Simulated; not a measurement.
# Where V_Ga-Bi_N puts its levels in the gap of GaN (F-43m)

Aim: at which Fermi levels does V_Ga-Bi_N in GaN (F-43m) change its charge? The model is a cell of 54 host atoms with 1 site emptied and Bi put on another atom's site.

Calculated with an electronic-structure code; place-levels on r2SCAN runs: charge-transition levels and formation energies with image-charge correction and potential alignment at the atomic sites; PAW set soft_1.

## (1) Set-up

The cell holds 53 atoms: 26 Ga, 26 N and 1 Bi. Its edges and angles: a = 9.542 Å, b = 9.542 Å, c = 9.542 Å, α = 60.0°, β = 60.0°, γ = 60.0°. It derives from GaN (space group F-43m). Nearest the centre at fractional (0.375, 0.542, 0.708): Bi30 at 0.97 Å, Ga46 at 2.45 Å, N34 at 2.45 Å, Ga29 at 2.45 Å, Ga25 at 2.45 Å, N18 at 2.45 Å, N35 at 2.45 Å, N28 at 3.33 Å.

Coordinates:

```xyz
53
Lattice="0.0000 6.7473 6.7473 6.7473 0.0000 6.7473 6.7473 6.7473 0.0000" Properties=species:S:1:pos:R:3 pbc="T T T"
Ga    0.0000    0.0000    0.0000
N     1.1245    1.1245    1.1245
Ga    2.2491    2.2491    0.0000
N     3.3736    3.3736    1.1245
Ga    4.4982    4.4982    0.0000
N     5.6227    5.6227    1.1245
Ga    2.2491    0.0000    2.2491
N     3.3736    1.1245    3.3736
Ga    4.4982    2.2491    2.2491
N     5.6227    3.3736    3.3736
Ga    6.7473    4.4982    2.2491
N     7.8718    5.6227    3.3736
Ga    4.4982    0.0000    4.4982
N     5.6227    1.1245    5.6227
Ga    6.7473    2.2491    4.4982
N     7.8718    3.3736    5.6227
Ga    8.9964    4.4982    4.4982
N    10.1209    5.6227    5.6227
Ga    0.0000    2.2491    2.2491
N     1.1245    3.3736    3.3736
Ga    2.2491    4.4982    2.2491
N     3.3736    5.6227    3.3736
Ga    4.4982    6.7473    2.2491
N     5.6227    7.8718    3.3736
Ga    2.2491    2.2491    4.4982
N     3.3736    3.3736    5.6227
Ga    4.4982    4.4982    4.4982
N     5.6227    5.6227    5.6227
Ga    6.7473    6.7473    4.4982
Bi    7.8718    7.8718    5.6227
Ga    4.4982    2.2491    6.7473
N     5.6227    3.3736    7.8718
Ga    6.7473    4.4982    6.7473
N     7.8718    5.6227    7.8718
N    10.1209    7.8718    7.8718
Ga    0.0000    4.4982    4.4982
N     1.1245    5.6227    5.6227
Ga    2.2491    6.7473    4.4982
N     3.3736    7.8718    5.6227
Ga    4.4982    8.9964    4.4982
N     5.6227   10.1209    5.6227
Ga    2.2491    4.4982    6.7473
N     3.3736    5.6227    7.8718
Ga    4.4982    6.7473    6.7473
N     5.6227    7.8718    7.8718
Ga    6.7473    8.9964    6.7473
N     7.8718   10.1209    7.8718
Ga    4.4982    4.4982    8.9964
N     5.6227    5.6227   10.1209
Ga    6.7473    6.7473    8.9964
N     7.8718    7.8718   10.1209
Ga    8.9964    8.9964    8.9964
N    10.1209   10.1209   10.1209
```

Known beforehand: the electronic dielectric constant, 6.00, and the static one, 10.56, computed on the host (DFPT, PBEsol, on the r2SCAN cell), and a cell off the functional's own equilibrium shifts the ionic part.

The cell's shortest repeat is 9.5 Å.

## (2) What was run first

A transition level is the Fermi level at which two charge states cost the same, so each charge needs its own total energy, at its own relaxed structure.

Each atom starts 0.05 Å or so off its site in a random direction: a symmetric start keeps its symmetry, and would miss off-centre moves and Jahn–Teller distortions. Forces are taken on a 2×2×2 shifted mesh. The cell holds 3 electrons more than the neutral one, with a uniform background that keeps it neutral on the whole.

The sampling was tested on the host first: at the k-points planned (1x1x1 shifted 0.25 0.25 0.25) its energy lies 0.067 eV an atom from the dense-mesh value, so the final energies take a denser sampling.

One state's input; the others differ in charge, spin, start and seed, and in occupations where the table says so.

qm3.relax/input.yaml reads:

```yaml
crystal:
  lattice:
    - [0.0, 6.74729083, 6.74729083]
    - [6.74729083, 0.0, 6.74729083]
    - [6.74729083, 6.74729083, 0.0]
  atoms:
    - { symbol: Ga, position: [0.0, 0.0, 0.0] }
    - { symbol: "N", position: [0.08333333, 0.08333333, 0.08333333] }
    - { symbol: Ga, position: [0.0, 0.0, 0.33333333] }
    - { symbol: "N", position: [0.08333333, 0.08333333, 0.41666667] }
    - { symbol: Ga, position: [0.0, 0.0, 0.66666667] }
    - { symbol: "N", position: [0.08333333, 0.08333333, 0.75] }
    - { symbol: Ga, position: [0.0, 0.33333333, 0.0] }
    - { symbol: "N", position: [0.08333333, 0.41666667, 0.08333333] }
    - { symbol: Ga, position: [0.0, 0.33333333, 0.33333333] }
    - { symbol: "N", position: [0.08333333, 0.41666667, 0.41666667] }
    - { symbol: Ga, position: [0.0, 0.33333333, 0.66666667] }
    - { symbol: "N", position: [0.08333333, 0.41666667, 0.75] }
    - { symbol: Ga, position: [0.0, 0.66666667, 0.0] }
    - { symbol: "N", position: [0.08333333, 0.75, 0.08333333] }
    - { symbol: Ga, position: [0.0, 0.66666667, 0.33333333] }
    - { symbol: "N", position: [0.08333333, 0.75, 0.41666667] }
    - { symbol: Ga, position: [0.0, 0.66666667, 0.66666667] }
    - { symbol: "N", position: [0.08333333, 0.75, 0.75] }
    - { symbol: Ga, position: [0.33333333, 0.0, 0.0] }
    - { symbol: "N", position: [0.41666667, 0.08333333, 0.08333333] }
    - { symbol: Ga, position: [0.33333333, 0.0, 0.33333333] }
    - { symbol: "N", position: [0.41666667, 0.08333333, 0.41666667] }
    - { symbol: Ga, position: [0.33333333, 0.0, 0.66666667] }
    - { symbol: "N", position: [0.41666667, 0.08333333, 0.75] }
    - { symbol: Ga, position: [0.33333333, 0.33333333, 0.0] }
    - { symbol: "N", position: [0.41666667, 0.41666667, 0.08333333] }
    - { symbol: Ga, position: [0.33333333, 0.33333333, 0.33333333] }
    - { symbol: "N", position: [0.41666667, 0.41666667, 0.41666667] }
    - { symbol: Ga, position: [0.33333333, 0.33333333, 0.66666667] }
    - { symbol: Bi, position: [0.41666667, 0.41666667, 0.75] }
    - { symbol: Ga, position: [0.33333333, 0.66666667, 0.0] }
    - { symbol: "N", position: [0.41666667, 0.75, 0.08333333] }
    - { symbol: Ga, position: [0.33333333, 0.66666667, 0.33333333] }
    - { symbol: "N", position: [0.41666667, 0.75, 0.41666667] }
    - { symbol: "N", position: [0.41666667, 0.75, 0.75] }
    - { symbol: Ga, position: [0.66666667, 0.0, 0.0] }
    - { symbol: "N", position: [0.75, 0.08333333, 0.08333333] }
    - { symbol: Ga, position: [0.66666667, 0.0, 0.33333333] }
    - { symbol: "N", position: [0.75, 0.08333333, 0.41666667] }
    - { symbol: Ga, position: [0.66666667, 0.0, 0.66666667] }
    - { symbol: "N", position: [0.75, 0.08333333, 0.75] }
    - { symbol: Ga, position: [0.66666667, 0.33333333, 0.0] }
    - { symbol: "N", position: [0.75, 0.41666667, 0.08333333] }
    - { symbol: Ga, position: [0.66666667, 0.33333333, 0.33333333] }
    - { symbol: "N", position: [0.75, 0.41666667, 0.41666667] }
    - { symbol: Ga, position: [0.66666667, 0.33333333, 0.66666667] }
    - { symbol: "N", position: [0.75, 0.41666667, 0.75] }
    - { symbol: Ga, position: [0.66666667, 0.66666667, 0.0] }
    - { symbol: "N", position: [0.75, 0.75, 0.08333333] }
    - { symbol: Ga, position: [0.66666667, 0.66666667, 0.33333333] }
    - { symbol: "N", position: [0.75, 0.75, 0.41666667] }
    - { symbol: Ga, position: [0.66666667, 0.66666667, 0.66666667] }
    - { symbol: "N", position: [0.75, 0.75, 0.75] }
  host:
    repeats: [3, 3, 3]
    atoms:
      - { symbol: Ga, position: [0.0, 0.0, 0.0] }
      - { symbol: "N", position: [0.25, 0.25, 0.25] }
total_charge: -3
basis:
  ecutwfc: 500
  xc_grid: 2
hamiltonian:
  xc: r2scan
  pseudopotentials: { kind: paw, paw: { folder: soft_1 } }
kpoints:
  mp_grid: { grid: [2, 2, 2], shift: [0.5, 0.5, 0.5] }
scf:
  occupations: { method: fixed }
  max_iter: 80
output:
  forces: true
  charged_corrections:
    epsilon: 6.0
    static_epsilon: 10.56
    defect_position: [0.375, 0.541667, 0.708333]
relax:
  f_tol: 0.02
  max_steps: 80
  random_displacement: { amplitude: 0.05, seed: 603 }
checkpoint:
  write: "../qm3.relax.run"
  compress: false
  write_wavefunctions: true
  write_every: 100000
```

Run with:

```bash
$ dft run input.yaml --threads 4 --pin off --max-ram 15073MiB --backend cpu --events-out ev --progress --plain --runs-dir out
```

The run of this state that the levels use, under r2SCAN:

qm3.point/input.yaml reads:

```yaml
crystal:
  checkpoint: "../qm3.relax.run"
  host: checkpoint
total_charge: -3
basis:
  ecutwfc: 500
  xc_grid: 2
hamiltonian:
  xc: r2scan
  pseudopotentials: { kind: paw, paw: { folder: soft_1 } }
kpoints:
  mp_grid: { grid: [2, 2, 2], shift: [0.5, 0.5, 0.5] }
scf:
  occupations: { method: fixed }
  max_iter: 80
output:
  forces: true
  eigenvalues: true
  charged_corrections:
    epsilon: 6.0
    static_epsilon: 10.56
    defect_position: [0.375, 0.541667, 0.708333]
  eigenstates: { localisation: true }
  populations: true
checkpoint:
  read: "../qm3.relax.run"
  write: "../qm3.point.run"
  compress: false
  write_wavefunctions: false
  write_every: 100000
```

Relaxations under r2SCAN at a 2×2×2 shifted mesh; times on 4 threads of Arm Neoverse V2, shared host:

```csv
charge,moment (μB),occupations,outcome,steps,largest displacement against the far atoms (Å),time
−3,0,fixed,converged,10,1.22,7.8 min
−3,2,fixed,converged,8,1.10,16 min
−2,1,fixed,converged,17,1.13,30 min
−1,0,fixed,converged,9,1.06,7.3 min
−1,2,fixed,converged,14,1.52,25 min
0,1,fixed,converged,19,1.68,36 min
+1,0,fixed,converged,14,1.78,10 min
+1,2,fixed,converged,13,1.56,24 min
```

Single points under r2SCAN at a 2×2×2 shifted mesh; times on 4 threads of Arm Neoverse V2, shared host:

```csv
charge,moment (μB),occupations,outcome,time
−3,0,fixed,converged,41 s
−3,2,fixed,converged,1.7 min
−2,1,fixed,converged,94 s
−1,0,fixed,converged,43 s
−1,2,fixed,converged,1.7 min
0,1,fixed,converged,95 s
+1,0,fixed,converged,40 s
+1,2,fixed,converged,89 s
```

Distances (Å) from the ideal centre to the nearest atoms after relaxation with r2SCAN:

```csv
charge,moment (μB),1.,2.,3.,4.,5.,6.
−3,0,Bi 0.21,Ga 2.43,Ga 2.43,Ga 2.43,N 2.69,N 2.70
−3,2,Bi 0.10,Ga 2.51,Ga 2.51,Ga 2.52,N 2.61,N 2.63
−2,1,Bi 0.13,Ga 2.48,Ga 2.50,Ga 2.51,N 2.60,N 2.62
−1,0,Bi 0.07,N 2.51,N 2.53,N 2.54,Ga 2.55,Ga 2.55
−1,2,Bi 0.52,Ga 2.43,Ga 2.43,Ga 2.44,N 2.62,N 2.63
0,1,Bi 0.68,Ga 2.44,Ga 2.45,Ga 2.47,N 2.59,N 2.60
+1,0,Bi 0.77,Ga 2.51,Ga 2.51,Ga 2.51,N 2.60,N 2.60
+1,2,Bi 0.55,N 2.53,N 2.55,Ga 2.56,N 2.56,Ga 2.59
```

[end of part 1 of 2]

[Logs are printed without paths, hosts, clocks, repeated set-up lines and the standing remarks that a program may print on its own settings, such as how far it seeks lower states.]

[Hosts, paths, dates, database ids (printed as entryN), source tags and the programs' standing remarks are cut or masked in the printed files.]

[Where a table of states has a column of steps, it counts the stored structures, which are thinned; the runs took as many ionic steps or more.]

[A defect's name tells the site on which it was built; relaxed atoms can leave that site.]

[For some hosts the program warned that the k-mesh of the response run may be too coarse for force constants and the static dielectric constant; such warnings are not shown here.]
